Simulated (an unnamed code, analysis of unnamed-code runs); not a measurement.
**Where V_Cl puts its levels in the gap of SrClF (P4/nmm)**

Wanted: the transition levels of a vacancy in SrClF (P4/nmm), from a cell of 108 host atoms with 1 Cl taken out.

Main program and level: unnamed code; place-levels on LDA runs: charge-transition levels and formation energies with image-charge correction and potential alignment at the atomic sites.

### 1. The structure

The cell holds 107 atoms: 36 Sr, 35 Cl and 36 F. Cell: a = 12.054 Å, b = 12.054 Å, c = 13.596 Å, α = 90.0°, β = 90.0°, γ = 90.0°. It derives from SrClF (space group P4/nmm). Nearest the centre at fractional (0.500, 0.333, 0.322): Sr50 at 3.00 Å, Sr72 at 3.03 Å, Sr37 at 3.03 Å, Sr84 at 3.03 Å, Sr49 at 3.03 Å, F58 at 3.15 Å, F95 at 3.15 Å, F47 at 3.15 Å.

Screening for the image-charge correction: ε∞ = (3.08, 3.08, 3.02), ε0 = (7.75, 7.75, 7.61), computed on the host (DFPT, PBEsol, on the LDA cell), and a cell off the functional's own equilibrium shifts the ionic part.

The cell's shortest repeat is 12.1 Å.

### 2. What was run first

A transition level is the Fermi level at which two charge states cost the same, so each charge needs its own total energy, at its own relaxed structure.

Random displacements of about 0.08 Å break the site symmetry at the start, so that the relaxation can reach a distorted minimum if there is one. Forces are taken at the zone centre alone. The cell holds 1 electron fewer than the neutral one, with a uniform background that keeps it neutral on the whole.

The sampling was tested on the host first: at the k-points planned (1x1x1 Gamma-centred) its energy lies 0.001 eV an atom from the dense-mesh value, under the bound of 0.02 eV set for this test; that bounds the host's error, not the defect's.

One state's input; the others differ in charge, spin, start and seed, and in occupations where the table says so.

Contents of qp1.relax_smeared/input.yaml:

```yaml
crystal:
  lattice:
    - [4.01812889, 0.0, 0.0]
    - [0.0, 4.01812889, 0.0]
    - [0.0, 0.0, 6.79821378]
  atoms:
    - { symbol: Sr, position: [0.0, 0.5, 0.79805875] }
    - { symbol: Sr, position: [0.5, 0.0, 0.20194125] }
    - { symbol: Cl, position: [0.5, 0.0, 0.64389526] }
    - { symbol: Cl, position: [0.0, 0.5, 0.35610474] }
    - { symbol: F, position: [0.5, 0.5, 0.0] }
    - { symbol: F, position: [0.0, 0.0, 0.0] }
  supercell: [3, 3, 2]
  defects: [{ vacancy: 50 }]
total_charge: 1
basis:
  ecutwfc: 420
  xc_grid: 2
hamiltonian:
  xc: lda
kpoints:
  mp_grid: { grid: [1, 1, 1] }
scf:
  occupations: { method: fermi_dirac, width: 0.01 }
  max_iter: 60
output:
  forces: true
  charged_corrections: { epsilon: [3.08, 3.08, 3.02], static_epsilon: [7.75, 7.75, 7.61] }
relax:
  f_tol: 0.01
  max_steps: 80
  random_displacement: { amplitude: 0.08, seed: 7 }
checkpoint:
  write: "../qp1.relax_smeared.run"
  compress: false
  write_wavefunctions: true
  write_every: 100000
```

The run is started by

```bash
dft run input.yaml --threads 4 --pin off --max-ram 15073MiB --backend cpu --events-out ev --progress --plain --runs-dir out
```

The run of this state that the levels use, under LDA:

Contents of qp1.point/input.yaml:

```yaml
crystal:
  checkpoint: "../qp1.relax_smeared.run"
  host: checkpoint
total_charge: 1
basis:
  ecutwfc: 420
  xc_grid: 2
hamiltonian:
  xc: lda
kpoints:
  mp_grid: { grid: [1, 1, 1] }
scf:
  occupations: { method: fermi_dirac, width: 0.01 }
  max_iter: 60
output:
  forces: true
  eigenvalues: true
  charged_corrections:
    epsilon: [3.08, 3.08, 3.02]
    static_epsilon: [7.75, 7.75, 7.61]
    defect_position: [0.5, 0.333333, 0.321948]
  eigenstates: { localisation: true }
  populations: true
  band_densities: [{ bands: [v1, v1] }, { bands: [c1, c1] }]
  write_density: true
  write_potential: true
  volumetric_format: npy
checkpoint:
  write: "../qp1.point.run"
  compress: false
  write_wavefunctions: false
  write_every: 100000
```

Relaxations under LDA at the zone centre alone; times on 4 threads of Arm Neoverse V1, shared host:

```tsv
charge	moment (μB)	occupations	outcome	steps	largest displacement against the far atoms (Å)	time
+1	0	fermi-dirac	converged	5	0.18	2.4 min
0	1	fermi-dirac	converged	6	0.03	5.1 min
```

Single points under LDA at the zone centre alone; times on 4 threads of Arm Neoverse V1, shared host:

```tsv
charge	moment (μB)	occupations	outcome	time
+1	0	fermi-dirac	converged	53 s
0	1	fermi-dirac	converged	2.2 min
```

Distances (Å) from the ideal centre to the nearest atoms after relaxation with LDA:

```tsv
charge	moment (μB)	1.	2.	3.	4.	5.	6.
0	1	Sr 2.98	Sr 3.02	Sr 3.03	Sr 3.04	Sr 3.04	F 3.12
+1	0	F 3.01	F 3.01	F 3.02	F 3.02	Sr 3.13	Sr 3.14
```

### 3. Levels against the band edges, LDA

A charged cell interacts with its images and the background, and its potential has another zero than the host's. place-levels removes the first by a point-charge model, screened by the static dielectric constant since the ions have relaxed around the charge, and the second by comparing potentials at atoms far from the defect.

The host is a run of the defect-free crystal in the same cutoffs, grids and k-points, so that basis and sampling errors cancel in part in the differences. The host is run in a cell of 6 atoms on a matching mesh. Its band edges are searched through the zone by a band path, so the gap is smaller than, or equal to, that on the mesh. Chemical potentials are energies per atom of Cl (Cl2 molecule), run with the same functional and cutoff.

Contents of levels.point.yaml:

```yaml
host:
  run: host.point.run
states: [qp1.point.run, q0_M1.point.run]
geometry_from:
  qp1.point.run: qp1.relax_smeared.run
  q0_M1.point.run: q0_M1.relax_smeared.run
  host.point.run: host.relax.run
chemical_potentials:
  Cl:
    energy: -1043.763907
    dataset: "<sha256 of the dataset>"
epsilon: [3.08, 3.08, 3.02]
static_epsilon: [7.75, 7.75, 7.61]
vertical:
  - { from: qp1.point.run, to: qp1.point_neutral.run }
```

The run is started by

```bash
dft place-levels levels.point.yaml -- --threads 4 --pin off --max-ram 15073MiB
```

Numbers of over 12 decimals in the logs are rounded to 6 here.

The log of the run:

```text
[... repeated set-up lines and file paths are left out, and long positions are rounded to six places ...]
(+1/0) 4.504 eV above the valence edge, 1.030 eV under the conduction edge
formation energy of charge +1: +0.436 eV with the Fermi level at the valence edge
formation energy of charge 0: +4.940 eV with the Fermi level at the valence edge
vertical +1 to 0: no energy, since no alignment is typed
  the change from vertical[0].from (qp1.point.run) to vertical[0].to (qp1.point_neutral.run): by its potential at epsilon [3.08, 3.08, 3.02] it stands at 0.500 0.333 0.308, with an rms radius of about 2.9 Å (1.7 1.7 1.7 Å across the planes of the cell's [...]
  edges by lda, gap 5.534 eV; the host is sampled to repeats of 12.05 Å
  the defect's cells are sampled to repeats of 12.05 Å, like sampling
  charge +1: -189379.5733 eV with its correction of +0.097 eV, at epsilon [7.75, 7.75, 7.61], aligned at sites: -0.1134 eV, mean over 61 atomic sites at or beyond 6.03 Å from the defect at [0.5000, 0.3333, 0.3219], with +0.000000 for the charge's moments and [...]
  charge 0: +0.000 eV for its dipole among its images, +0.000 omitted
  of states[0] (qp1.point.run): its only k-point is the zone centre, where a defect's energies can be off by tenths of an eV or more: see "From the zone centre to a mesh" in the quickstart; [...]
  of states[1] (q0_M1.point.run): its only k-point is the zone centre, where a defect's energies can be off by tenths of an eV or more: see "From the zone centre to a mesh" in the quickstart
  of vertical[0].from (qp1.point.run): its only k-point is the zone centre, where a defect's energies can be off by tenths of an eV or more: see "From the zone centre to a mesh" in the quickstart; [...]
  vertical[0].to (qp1.point_neutral.run): levels filled in part (TS 0.007 eV): its energy is of no whole electron's
  of vertical[0].to (qp1.point_neutral.run): its only k-point is the zone centre, where a defect's energies can be off by tenths of an eV or more: see "From the zone centre to a mesh" in the quickstart; [...]
```

Run time: 0.27 s. Hardware: 4 threads of Arm Neoverse V1, shared host.

Levels between the charges placed, in eV above the valence top:

```tsv
	gap (eV)	(+1/0)
LDA	5.53	4.50
```

Corrections by state:

```tsv
charge	moment (μB)	image terms and alignment (eV)	band filling (eV)	ε used	over the lowest of its charge, as the program ranks them, band filling apart (eV)
+1	0.0	0.097	-	principal values (7.61, 7.75, 7.75)	0.000
0	1.0	0.000	-	-	0.000
```

The charged structures listed were also run neutral, and place-levels reads from each pair, by the potential or the spins, how wide the charge is by which they differ; that can be the carrier of either run.

```tsv
charge	rms radius (Å)	spread where it is widest against the cell (Å)	wide from (Å)	reading
+1	2.9	1.67	2.09	narrow
```

The neutral runs of these pairs need not share the spin of the lowest neutral state, and very wide values only mean spread over the cell.

From the program's caveats on the states, each cut to its opening words:

- charge +1, 0 (1 μB): its only k-point is the zone centre, where a defect's energies can be off by tenths of an eV or more
- charge +1: its displacements don't fall off away from the defect: farther atoms stand 0.017 Å off the host's places

Chemical potentials of the elements' reference phases, run alike. Formation energy by charge state (elemental references; gap 5.53 eV):

```tsv
charge	at valence top (eV)	at conduction bottom (eV)	correction included (eV)
+1	0.44	5.97	0.10
0	4.94	4.94	0.00
```

Fermi level (eV), lowest formation energy (eV) and a bar:
```
     0.00       0.44 
     0.50       0.94 ###
     1.01       1.44 #######
     1.51       1.94 ##########
     2.01       2.45 #############
     2.51       2.95 #################
     3.02       3.46 ####################
     3.52       3.96 #######################
     4.03       4.46 ###########################
     4.53       4.94 ##############################
     5.03       4.94 ##############################
     5.53       4.94 ##############################
```

### 4. Summary of results

```yaml
gap_of_the_host: 5.53 eV (LDA)
level_plus_1_over_0: 4.50 eV above the valence top
lowest_of_the_charges_placed_just_above_the_valence_top_0p02_ev: +1
lowest_of_the_charges_placed_just_below_the_conduction_bottom_0p02_ev: 0
lowest_formation_energy_at_mid_gap_of_the_charges_run_elemental_references: 3.20 eV
```

What this shows: Of the charges placed (0 and +1), the lowest changes at 4.50 eV (+1/0) above the valence top, in a gap of 5.53 eV. Charges above +1 and below 0 were not placed, so these runs say nothing of levels that involve them. States placed: +1 at 0 μB; 0 at 1 μB. Other spin states or structures, where not listed, weren't placed. Limits: sampling at the zone centre alone can move energies of charged and open-shell states by tenths of an eV or more in cells of this size; LDA makes the gap too small and tends to spread out bound carriers; where a gas molecule sets a chemical potential or the host's formation energy, its binding is uncorrected.

[Logs are printed without paths, hosts, clocks, repeated set-up lines and the standing remarks that a program may print on its own settings, such as how far it seeks lower states.]

[Hosts, paths, dates, database ids (printed as entryN), source tags and the programs' standing remarks are cut or masked in the printed files.]

[Where a table of states has a column of steps, it counts the stored structures, which are thinned; the runs took as many ionic steps or more.]

[A defect's name tells the site on which it was built; relaxed atoms can leave that site.]

[For some hosts the program warned that the k-mesh of the response run may be too coarse for force constants and the static dielectric constant; such warnings are not shown here.]
